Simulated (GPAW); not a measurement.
# Monolayer Sc2CCl2: surface electronic structure, part 2 of 2

Wanted: the bands by layer, the work function or ionisation potential, and valence spectra of monolayer Sc2CCl2.

GPAW 26.7.0; DFT, PBEsol, PAW datasets of GPAW, plane waves, scalar-relativistic.

So far, gap on the k-mesh (eV): step 2 (the crystal that the slab is cut from) 0.818.

**4. Bands by layer (continued)**

The DOS has structure finer than the step of the table below, so its rows give means over 0.5 eV, whole bins alone (the curve runs from -16.8 to 3.69 eV). Peaks (eV: height): -15.01: 8.99, -7.91: 3.35, -4.61: 4.69, -3.71: 8.83, -2.91: 5.25, -1.71: 3.27, -0.81: 8.10.

DOS against E, zero at the valence-band maximum; means over each step:

E (eV), DOS (states/eV/cell) and a bar:
```
    -16.5       0.00 
    -16.0       0.01 
    -15.5       2.04 ###########
    -15.0       5.81 ##############################
    -14.5       0.15 #
    -14.0       0.00 
    -13.5       0.00 
    -13.0       0.00 
    -12.5       0.00 
    -12.0       0.00 
    -11.5       0.00 
    -11.0       0.00 
    -10.5       0.00 
    -10.0       0.00 
     -9.5       0.00 
     -9.0       0.16 #
     -8.5       1.13 ######
     -8.0       2.38 ############
     -7.5       0.32 ##
     -7.0       0.00 
     -6.5       0.00 
     -6.0       0.00 
     -5.5       0.04 
     -5.0       2.08 ###########
     -4.5       3.68 ###################
     -4.0       5.59 #############################
     -3.5       5.66 #############################
     -3.0       4.16 #####################
     -2.5       2.72 ##############
     -2.0       0.80 ####
     -1.5       2.34 ############
     -1.0       3.99 #####################
     -0.5       4.14 #####################
      0.0       0.81 ####
      0.5       0.05 
      1.0       0.76 ####
      1.5       0.98 #####
      2.0       1.41 #######
      2.5       1.84 #########
      3.0       1.71 #########
```

Electrostatic potential energy averaged over the atom's compensation charge by atom:

| atom | electrostatic potential energy averaged over the atom's compensation charge (eV) |
| --- | --- |
| Cl1 | -191 |
| Sc2 | -72 |
| C3 | -137 |
| Sc4 | -72 |
| Cl5 | -191 |

States with weight above 0.08 nearest the zero at K of the zone, within the window kept, -5.2 to 4.1 eV (levels that the program groups as degenerate share a row):

| E (eV) | weight, total | weight, top | weight, middle |
| --- | --- | --- | --- |
| -4.45 | 1.00 | 0.49 | 0.02 |
| -4.45 | 1.00 | 0.49 | 0.01 |
| -4.22 | 2.00 | 0.97 | 0.07 |
| -3.53 | 2.00 | 0.96 | 0.08 |
| -1.54 | 2.00 | 0.11 | 1.77 |
| -0.59 | 1.00 | 0.13 | 0.74 |
| 3.00 | 1.00 | 0.32 | 0.35 |
| 3.34 | 2.00 | 0.43 | 1.14 |

States with weight above 0.08 nearest the zero at Γ of the zone, within the window kept, -5.2 to 4.1 eV (levels that the program groups as degenerate share a row):

| E (eV) | weight, total | weight, top | weight, middle |
| --- | --- | --- | --- |
| -4.69 | 1.00 | 0.42 | 0.17 |
| -3.75 | 1.00 | 0.46 | 0.08 |
| -2.48 | 2.00 | 0.90 | 0.20 |
| -2.29 | 2.00 | 0.98 | 0.03 |
| -0.95 | 1.00 | 0.23 | 0.53 |
| 0.00 | 2.00 | 0.28 | 1.44 |
| 2.49 | 2.00 | 0.47 | 1.05 |
| 2.75 | 1.00 | 0.29 | 0.42 |
| 3.95 | 2.00 | 0.59 | 0.82 |
| 4.00 | 1.00 | 0.32 | 0.36 |

States with weight above 0.08 nearest the zero at M of the zone, within the window kept, -5.2 to 4.1 eV (levels that the program groups as degenerate share a row):

| E (eV) | weight, total | weight, top | weight, middle |
| --- | --- | --- | --- |
| -4.96 | 1.00 | 0.49 | 0.02 |
| -3.76 | 1.00 | 0.44 | 0.12 |
| -3.58 | 1.00 | 0.48 | 0.04 |
| -2.93 | 1.00 | 0.48 | 0.03 |
| -2.87 | 1.00 | 0.49 | 0.01 |
| -1.86 | 1.00 | 0.12 | 0.75 |
| -0.72 | 1.00 | 0.15 | 0.71 |
| -0.29 | 1.00 | 0.06 | 0.89 |
| 0.79 | 1.00 | 0.24 | 0.51 |
| 3.86 | 1.00 | 0.32 | 0.37 |

The largest force component on a free atom is 0.052 eV/Å, a little over the usual target of 0.03 eV/Å.

**5. Before relaxation**

The unrelaxed cell shows how much of the result comes from relaxation.

run.py reads:

```python
import json
import numpy as np
from ase import Atoms
from ase.parallel import paropen
from gpaw import GPAW, PW, FermiDirac, Mixer, MixerDif, setup_paths

setup_paths.insert(0, '.')
atoms = Atoms(['Cl', 'Sc', 'C', 'Sc', 'Cl'],
              cell=[[3.443929, 0.0, 0.0], [-1.721965, 2.98253, 0.0], [0.0, 0.0, 20.791039]],
              scaled_positions=[[0.333333, 0.666667, 0.639268], [0.666667, 0.333333, 0.559166], [0.0, 0.0, 0.5], [0.333333, 0.666667, 0.440834], [0.666667, 0.333333, 0.360732]],
              pbc=(True, True, True))
params = dict(mode=PW(500),
              xc='PBEsol',
              kpts={'size': (12, 12, 1), 'gamma': True},
              occupations=FermiDirac(0.02),
              nbands=-8,
              maxiter=200,
              txt='gs.txt',
              mixer=Mixer(0.05, 8, 80))
atoms.calc = calc = GPAW(**params)
atoms.get_potential_energy()
ef = calc.get_fermi_level()
nk, ns = len(calc.get_ibz_k_points()), calc.get_number_of_spins()
out = dict(free=atoms.get_potential_energy(force_consistent=True), ef=ef, nel=calc.get_number_of_electrons(), cell=atoms.cell[:], frac=atoms.get_scaled_positions(wrap=False),
           eig=[[calc.get_eigenvalues(k, s) for k in range(nk)] for s in range(ns)], forces=atoms.get_forces(apply_constraint=False))
out['v'] = calc.get_electrostatic_potential().mean(axis=(0, 1))
out['site_potential'] = calc.get_atomic_electrostatic_potentials()
dos = calc.dos(shift_fermi_level=False)
e = ef + np.arange(-30, 12, 0.05)
out['e'], out['dos'] = e - ef, dos.raw_dos(e, width=0.12)
kpts = [[0.333333, 0.333333, 0.0], [0.316667, 0.316667, 0.0], [0.3, 0.3, 0.0], [0.283333, 0.283333, 0.0], ..., [0.35, 0.3, 0.0]]  # list cut here
bands = calc.fixed_density(kpts=kpts, symmetry='off', txt='bands.txt', convergence={'bands': -2})
out['band_e'] = [[bands.get_eigenvalues(k, s) for k in range(len(kpts))] for s in range(ns)]
bands.write('bands.gpw', mode='all')
with paropen('out.json', 'w') as f:
    json.dump(out, f, default=lambda a: a.tolist())
```

Launch:

```bash
gpaw-setup -f PBEsol Cl > setup.log
gpaw-setup -f PBEsol Sc > setup.log
gpaw-setup -f PBEsol C > setup.log
OMP_NUM_THREADS=1 mpirun -n 4 gpaw python run.py > run.log
```

The job ended after 3.3 min (4 MPI ranks of Arm Neoverse V2, shared host).

This step gave:

- free energy: -31.59 eV
- Fermi energy: -0.9904 eV
- gap on the k-mesh: 0.8266 eV
- ionisation potential, upper face: 5.956 eV
- upper vacuum level less the lowest empty level (Kohn–Sham affinity): 5.129 eV
- ionisation potential, lower face: 5.956 eV

A(k,E), total over k along the path and E. Zero: valence-band maximum.

Ten even steps from '_' (0.03 eV⁻¹) to '@' (5.00 eV⁻¹), each cell a mean:
```
::--------==**##########################%%**==--==++**++--::
++::..______..::----::........::--++++--..__________..::==**
--====--::......::--==++++++++++==::____________________::--
____..--======================--..____________________::..__
____________......____________..::::..______________::..____
____________________________________..::::........::________
________________________________________....::::..__________
__________________..::--====::......________________________
::::::....::::----====--::::====--------------------::::::::
....::==++====++++--------------++++==--::::::::::--==--::..
++==--------::..__________________..::--::............--==++
........__________....::::::......______..::::::::::::::....
__________..::--++**@@@@@@@@@@##++++==--::::......__________
........--++++--++++--......::++++--::--==++++++++++::......
****%%@@##====++==::::::::::::::--++==----====++++**@@@@****
##**==--++##%%**==--::......::::==**%%##==--::::::::::--**##
++++++++==::......::::::::::::::......--++==::::::::--++++++
________________________________________..::======--::..____
____________________________________________________________
____________________________________________________________
____________________________________________________________
____________________________________________________________
```
Columns: k along the path (Å⁻¹) from 0 to 2.88; rows upwards: E (eV) from -7.32 to 3.99.

Peaks of A(k,E) at the labelled points: for each region the eleven nearest the zero at most, each over 6 % of that point's highest, and the highest may be left out; weight and spread sum the levels within three half widths or 0.3 eV, so near peaks share levels. Peaks of the spectral function, the first 40 of 64 rows:

| point | weight on | E (eV) | A (1/eV) | weight near the peak | rms spread of levels (eV) |
| --- | --- | --- | --- | --- | --- |
| K | total | -4.28 | 6.121 | 4 | 0.099 |
| K | total | -4.16 | 6.175 | 4 | 0.099 |
| K | total | -3.48 | 4.607 | 2 | 0 |
| K | total | -1.5 | 4.355 | 2 | 0 |
| K | total | -0.54 | 2.26 | 1 | 0 |
| K | total | 2.98 | 3.123 | 3 | 0.142 |
| K | total | 3.24 | 4.8 | 3 | 0.142 |
| K | top | -4.28 | 2.988 | 1.952 | 0.099 |
| K | top | -4.16 | 2.994 | 1.952 | 0.099 |
| K | top | -3.48 | 2.201 | 0.96 | 0 |
| K | top | -1.5 | 0.277 | 0.115 | 0 |
| K | top | -0.54 | 0.301 | 0.131 | 0 |
| K | top | 2.96 | 0.906 | 0.762 | 0.149 |
| K | top | 3.24 | 1.112 | 0.762 | 0.149 |
| K | middle | -1.5 | 3.801 | 1.771 | 0 |
| K | middle | -0.54 | 1.658 | 0.737 | 0 |
| K | middle | 3.24 | 2.575 | 1.476 | 0.129 |
| Γ | total | -4.56 | 2.224 | 1 | 0 |
| Γ | total | -3.66 | 2.308 | 1 | 0 |
| Γ | total | -2.36 | 6.413 | 4 | 0.088 |
| Γ | total | -0.9 | 2.353 | 1 | 0 |
| Γ | total | 0 | 4.373 | 2 | 0 |
| Γ | total | 2.44 | 4.798 | 3 | 0.137 |
| Γ | total | 2.68 | 3.225 | 3 | 0.137 |
| Γ | total | 3.86 | 6.234 | 3 | 0.029 |
| Γ | top | -4.56 | 0.932 | 0.418 | 0 |
| Γ | top | -3.66 | 1.063 | 0.464 | 0 |
| Γ | top | -2.34 | 3.04 | 1.892 | 0.088 |
| Γ | top | -0.9 | 0.567 | 0.236 | 0 |
| Γ | top | 0 | 0.619 | 0.273 | 0 |
| Γ | top | 2.44 | 1.17 | 0.766 | 0.141 |
| Γ | top | 2.7 | 0.883 | 0.766 | 0.141 |
| Γ | top | 3.86 | 1.883 | 0.909 | 0.03 |
| Γ | middle | -4.56 | 0.36 | 0.164 | 0 |
| Γ | middle | -2.46 | 0.453 | 0.216 | 0.06 |
| Γ | middle | -0.9 | 1.22 | 0.529 | 0 |
| Γ | middle | 0 | 3.134 | 1.455 | 0 |
| Γ | middle | 2.44 | 2.458 | 1.467 | 0.131 |
| Γ | middle | 3.86 | 2.468 | 1.183 | 0.028 |
| M | total | -5 | 2.992 | 2 | 0.105 |

The planar mean, electrostatic potential oscillates, so the rows of the table below give means over windows of 1.64 Å about each position, cut where the curve ends. Its maxima inside the range that stand out by 2 % of the span (Å: eV): 8.3: -2.18, 9.9: -3.52, 10.9: -3.52, 12.5: -2.18. Its minima: 7.5: -15.0, 9.1: -12.2, 10.4: -7.61, 11.6: -12.2, 13.3: -15.0.

From the valence-band maximum. Table of planar mean, electrostatic potential by z; means over each step:

| z (Å) | planar mean, electrostatic potential (eV) |
| --- | --- |
| 0.82 | 5.96 |
| 2.46 | 5.96 |
| 4.10 | 5.95 |
| 5.74 | 5.64 |
| 7.38 | -5.80 |
| 9.02 | -7.26 |
| 10.66 | -5.81 |
| 12.30 | -7.00 |
| 13.94 | -2.08 |
| 15.58 | 5.90 |
| 17.22 | 5.96 |
| 18.86 | 5.96 |
| 20.50 | 5.96 |

The DOS has structure finer than the step of the table below, so its rows give means over 0.5 eV, whole bins alone (the curve runs from -16.7 to 3.58 eV). Peaks (eV: height): -14.92: 9.67, -7.82: 3.46, -4.52: 5.05, -3.72: 9.49, -2.82: 5.44, -1.62: 3.30, -0.72: 8.16.

Table of DOS by E, zero at the valence-band maximum; means over each step:

| E (eV) | DOS (states/eV/cell) |
| --- | --- |
| -16.0 | 1.4e-4 |
| -15.5 | 1.32 |
| -15.0 | 6.25 |
| -14.5 | 0.432 |
| -14.0 | 0 |
| -13.5 | 0 |
| -13.0 | 0 |
| -12.5 | 0 |
| -12.0 | 0 |
| -11.5 | 0 |
| -11.0 | 0 |
| -10.5 | 0 |
| -10.0 | 0 |
| -9.5 | 0 |
| -9.0 | 0.0821 |
| -8.5 | 1.06 |
| -8.0 | 2.37 |
| -7.5 | 0.493 |
| -7.0 | 0 |
| -6.5 | 0 |
| -6.0 | 0 |
| -5.5 | 0.00143 |
| -5.0 | 1.12 |
| -4.5 | 4.04 |
| -4.0 | 4.85 |
| -3.5 | 6.70 |
| -3.0 | 4.18 |
| -2.5 | 3.03 |
| -2.0 | 0.614 |
| -1.5 | 2.41 |
| -1.0 | 3.43 |
| -0.5 | 4.76 |
| 0.0 | 0.868 |
| 0.5 | 0.0313 |
| 1.0 | 0.750 |
| 1.5 | 1.05 |
| 2.0 | 1.44 |
| 2.5 | 1.97 |
| 3.0 | 1.89 |

Levels are drawn here with a half width of 0.15 eV, so heights of A(k,E) don't compare between steps with other widths.

The two runs compared:

| quantity | this run | base run | difference |
| --- | --- | --- | --- |
| ionisation potential, upper face (eV) | 5.9556 | 5.8949 | 0.0607 |
| upper vacuum level less the lowest empty level (Kohn–Sham affinity) (eV) | 5.129 | 5.1103 | 0.0187 |
| gap on the k-mesh (eV) | 0.82664 | 0.78465 | 0.0420 |

One result that differs is the gap on the k-mesh, 0.827 eV against 0.785 eV.

**6. Summary of results**

| Item | Value |
| --- | --- |
| ionisation potential | 5.89 eV |
| electron affinity (Kohn–Sham) | 5.11 eV |

What this shows: The valence top of monolayer Sc2CCl2 lies 5.89 eV below the vacuum and the lowest empty level 5.11 eV. The gap on the path is indirect, from Γ to M. With the starting cell and positions, the ionisation potential moves from 5.89 to 5.96 eV. The structure comes from a computed Materials Project entry, not from a measurement. The affinity uses the Kohn–Sham gap, which is too small, so the true affinity is lower and the true ionisation potential usually higher.

[Logs are printed without paths, hosts, clocks, repeated set-up lines and the standing remarks that a program may print on its own settings, such as how far it seeks lower states.]

[Hosts, paths, dates, database ids (printed as entryN), source tags and the programs' standing remarks are cut or masked in the printed files.]

[Maps of the electrostatic potential energy from the unnamed code leave out the sawtooth potential of an applied field or a dipole correction, so their vacuum need not be flat; work functions include it.]
